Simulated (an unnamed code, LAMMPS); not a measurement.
**ionic liquid ethylpyridinium BF4- at 350 K (161 atoms): close-ups with forces and charges**

Density of this cell: 1.25 g/cm³. The cell holds 161 atoms: 49 C, 7 N, 70 H, 7 B and 28 F. Cell: a = 12.194 Å, b = 12.194 Å, c = 12.194 Å, α = 90.0°, β = 90.0°, γ = 90.0°. 7 ethylpyridinium, 7 BF4- placed at random, at 1.25 g/cm³; overlaps pushed apart, then 10 ps at 700 K with stiff harmonic cages for PF6 and BF4 with UFF radii; MMFF94 bonds, angles, torsions, charges and radii (Halgren, J. Comput. Chem. 17, 490 (1996)) in harmonic and 12-6 forms; charges of ions scaled by 0.8. Snapshot after 30 ps at 350 K and fixed volume.

Method: Kohn-Sham DFT, PBE+D4, PAW (set soft_2), plane waves (unnamed code; cutoff 420 eV, Γ point, fixed occupations), at the geometry as built.

The whole cell was solved; only parts of it are printed.

The surroundings of C62, which bears the longest force, nearest first, numbered as they follow in the input and with coordinates relative to it.

```
atom      x      y      z  distance (Å)  bonds  Löwdin charge (e)     Fx     Fy  Fz (eV/Å)
 C62   0.00   0.00   0.00          0.00      3               0.03  -2.28  -1.76       3.40
 H72   0.34  -0.27   0.98          1.08      1               0.24   0.89  -0.55       0.08
 C61   0.54   0.97  -0.71          1.31      3              -0.10   1.14   2.10      -2.34
 N57  -1.28  -0.46  -0.17          1.37      3               0.10   0.53   0.67      -2.03
 H71   1.55   1.33  -0.47          2.09      1               0.24  -0.24  -0.10      -0.30
 C60  -0.20   1.47  -1.80          2.33      3              -0.05   0.88   0.52      -0.38
 C58  -2.00   0.04  -1.24          2.35      3               0.06  -2.12  -0.82       2.85
 C56  -1.77  -1.52   0.71          2.44      4              -0.16  -0.42  -0.98       0.96
 H66  -0.95  -1.92   1.37          2.54      1               0.22  -0.42   0.58      -0.86
 H30   1.14  -1.16  -2.18          2.72      1               0.20  -0.19  -0.63       0.12
 C59  -1.52   1.10  -1.98          2.73      3              -0.11  -0.43  -1.48      -0.25
 H67  -2.10  -2.36   0.13          3.16      1               0.26   0.12  -0.55      -0.83
 H70   0.27   2.10  -2.54          3.31      1               0.24   0.09   0.45       0.20
 H63  -2.50  -0.28   2.16          3.31      1               0.21  -0.01   0.38       1.52
 H68  -3.10  -0.28  -1.17          3.33      1               0.22   1.80   0.29      -0.76
F148  -0.04  -3.40  -0.27          3.41      1              -0.39   0.23  -0.85       0.30
F150   2.08  -2.71  -0.25          3.42      1              -0.39   0.87   0.46       0.11
H123   2.50   1.66   1.66          3.43      1               0.24  -0.53  -0.83      -1.15
 C55  -2.91  -1.09   1.59          3.49      4              -0.48  -0.08   0.09       0.06
 C20   1.02  -1.83  -3.05          3.70      4              -0.14   0.81   1.28      -1.03
 H69  -2.18   1.40  -2.79          3.81      1               0.25   0.21   0.51      -0.22
 H16  -2.13   2.45   2.00          3.81      1               0.23   0.30  -0.46       0.76
```

The column of bonds counts only the pairs H-C within 1.34 Å, C-C within 1.85 Å, C-N within 1.79 Å, F-B within 1.72 Å; other neighbours, such as metal atoms beside each other in a compound, aren't counted, and periodic images can show an atom twice.

Local excerpt of 23 atoms (numbers count through the whole input) about N39, one of the 7 N atoms; x, y, z are measured from there.

```csv
atom,x,y,z,distance (Å),bonds,Löwdin charge (e),Fx,Fy,Fz (eV/Å)
N39,0.00,0.00,0.00,0.00,3,0.10,1.19,-0.95,-2.27
C44,-1.18,0.33,0.50,1.32,3,0.07,-1.00,-0.56,0.81
C40,0.96,0.89,-0.41,1.37,3,0.02,-0.90,1.27,0.82
C38,0.34,-1.46,-0.26,1.52,4,-0.13,-1.25,0.40,2.01
H54,-1.85,-0.51,0.82,2.08,1,0.24,0.50,0.62,-0.48
H50,1.90,0.51,-0.83,2.14,1,0.23,-0.68,0.24,0.08
H48,0.98,-1.56,-1.11,2.15,1,0.21,-0.12,0.14,-1.23
H49,-0.62,-2.06,-0.23,2.16,1,0.23,1.20,0.76,-0.76
C37,1.10,-1.78,0.98,2.31,4,-0.45,2.26,0.09,1.04
C41,0.68,2.25,-0.16,2.35,3,-0.10,-0.97,-0.49,-0.09
C43,-1.51,1.65,0.73,2.36,3,-0.09,2.41,-0.51,-0.98
H47,1.76,-0.90,1.37,2.40,1,0.16,-0.96,-1.32,-0.58
H46,0.38,-2.05,1.70,2.69,1,0.22,-0.85,0.06,1.57
C42,-0.55,2.63,0.43,2.72,3,-0.06,-0.74,-0.49,-0.24
F136,-1.52,-1.53,-2.38,3.21,1,-0.39,-0.17,-0.39,0.44
H53,-2.47,1.79,1.09,3.24,1,0.24,-1.74,0.77,0.90
H45,1.71,-2.68,0.94,3.32,1,0.19,0.10,0.11,-0.44
F134,-2.81,0.29,-1.77,3.33,1,-0.40,-0.40,-0.56,-0.01
H51,1.32,3.04,-0.48,3.35,1,0.24,0.71,0.18,-0.07
F140,-0.72,1.10,3.47,3.71,1,-0.38,1.99,0.40,-0.72
H52,-0.86,3.67,0.59,3.82,1,0.21,0.67,-0.13,-0.18
B132,-2.66,-0.79,-2.70,3.87,4,0.89,0.13,0.92,-0.73
F160,3.22,2.11,0.99,3.98,1,-0.38,-0.29,-1.25,-0.87
```

The column of bonds counts only the pairs H-C within 1.34 Å, C-C within 1.85 Å, C-N within 1.79 Å, F-B within 1.72 Å; other neighbours, such as metal atoms beside each other in a compound, aren't counted, and periodic images can show an atom twice.

Local excerpt of 22 atoms (numbers count through the whole input) about C58, picked at random; x, y, z are measured from there.

```csv
atom,x,y,z,distance (Å),bonds,Löwdin charge (e),Fx,Fy,Fz (eV/Å)
C58,0.00,0.00,0.00,0.00,3,0.06,-2.12,-0.82,2.85
H68,-1.11,-0.32,0.07,1.15,1,0.22,1.80,0.29,-0.76
C59,0.48,1.06,-0.75,1.38,3,-0.11,-0.43,-1.48,-0.25
N57,0.72,-0.50,1.07,1.38,3,0.10,0.53,0.67,-2.03
H69,-0.18,1.36,-1.55,2.07,1,0.25,0.21,0.51,-0.22
C62,2.00,-0.04,1.24,2.35,3,0.03,-2.28,-1.76,3.40
C60,1.79,1.42,-0.56,2.36,3,-0.05,0.88,0.52,-0.38
C56,0.23,-1.57,1.94,2.51,4,-0.16,-0.42,-0.98,0.96
C61,2.53,0.93,0.53,2.75,3,-0.10,1.14,2.10,-2.34
H67,-0.11,-2.40,1.36,2.77,1,0.26,0.12,-0.55,-0.83
H65,-1.73,-0.66,2.33,2.98,1,0.18,-0.70,0.30,-1.12
F141,-0.46,-1.42,-2.80,3.17,1,-0.38,0.08,-0.77,-0.08
C55,-0.91,-1.13,2.83,3.18,4,-0.48,-0.08,0.09,0.06
F138,-0.42,-2.98,-1.04,3.19,1,-0.41,-0.15,0.86,-0.26
H72,2.34,-0.32,2.22,3.24,1,0.24,0.89,-0.55,0.08
H29,1.66,-0.46,-2.79,3.28,1,0.21,-0.97,0.04,0.25
H70,2.27,2.06,-1.31,3.33,1,0.24,0.09,0.45,0.20
H66,1.05,-1.96,2.61,3.43,1,0.22,-0.42,0.58,-0.86
H63,-0.50,-0.32,3.39,3.44,1,0.21,-0.01,0.38,1.52
H30,3.14,-1.20,-0.95,3.49,1,0.20,-0.19,-0.63,0.12
H15,-1.92,2.58,1.61,3.60,1,0.22,0.42,0.41,0.00
C5,-1.00,3.19,1.56,3.69,3,-0.10,-0.96,1.39,-3.04
```

The column of bonds counts only the pairs H-C within 1.34 Å, C-C within 1.85 Å, C-N within 1.79 Å, F-B within 1.72 Å; other neighbours, such as metal atoms beside each other in a compound, aren't counted, and periodic images can show an atom twice.

Neighbours are counted within 1.34 Å (H-C), 1.85 Å (C-C), 1.79 Å (C-N), 1.72 Å (F-B).

Length of the force by element and coordination:

| element | coordination | atoms | mean length of the force (eV/Å) | spread | least | most |
| --- | --- | --- | --- | --- | --- | --- |
| B | all | 7 | 2.13 | 1.12 | 0.669 | 4.09 |
| C | all | 49 | 2.25 | 1.06 | 0.131 | 4.46 |
| C | 3 | 35 | 2.42 | 1.09 | 0.605 | 4.46 |
| C | 4 | 14 | 1.83 | 0.861 | 0.131 | 3.49 |
| F | all | 28 | 1.25 | 0.553 | 0.418 | 2.46 |
| H | all | 70 | 1.14 | 0.547 | 0.169 | 2.75 |
| N | all | 7 | 2.00 | 0.388 | 1.50 | 2.73 |

Löwdin charges by element and coordination (they lack the spilled electrons, 0.037 e an atom on average):

| element | coordination | atoms | mean charge (e) | spread | least | most |
| --- | --- | --- | --- | --- | --- | --- |
| B | all | 7 | 0.885 | 0.006 | 0.871 | 0.89 |
| C | all | 49 | -0.115 | 0.160 | -0.495 | 0.0659 |
| C | 3 | 35 | -0.0374 | 0.0628 | -0.112 | 0.0659 |
| C | 4 | 14 | -0.310 | 0.163 | -0.495 | -0.134 |
| F | all | 28 | -0.396 | 0.0219 | -0.445 | -0.340 |
| H | all | 70 | 0.225 | 0.021 | 0.161 | 0.271 |
| N | all | 7 | 0.112 | 0.0069 | 0.102 | 0.121 |

The force components of 1.1 eV/Å r.m.s. hold both thermal displacement and the mismatch between the potential that made the cell and DFT, above all in bond lengths inside molecules. The network of contacts between molecules at the start is that of the classical potential that made the cell, and needn't be the one that DFT or experiment would give. The density was typed from a rule of thumb and may lie off the real one at this temperature. Only the Γ point is sampled, in a cell whose shortest periodic width is 12 Å. The Löwdin charges lack the electrons that the projection spills, 0.037 e an atom on average.

Measured cost: 35 s on 4 threads of Arm Neoverse V2, shared host (unnamed code, SCF and DOS, PBE+D4, BH10C7NF4, 161 atoms, k-mesh 1×1×1, cutoff 420 eV).

[Logs are printed without paths, hosts, clocks, repeated set-up lines and the standing remarks that a program may print on its own settings, such as how far it seeks lower states.]

[Hosts, paths, dates, database ids (printed as entryN), source tags and the programs' standing remarks are cut or masked in the printed files.]

[The MMFF94 radii named for the starting cell were scaled by 0.96; in molecules described by MMFF94, hydrogen bound to N, O or S took a small fixed 12-6 site in their place.]
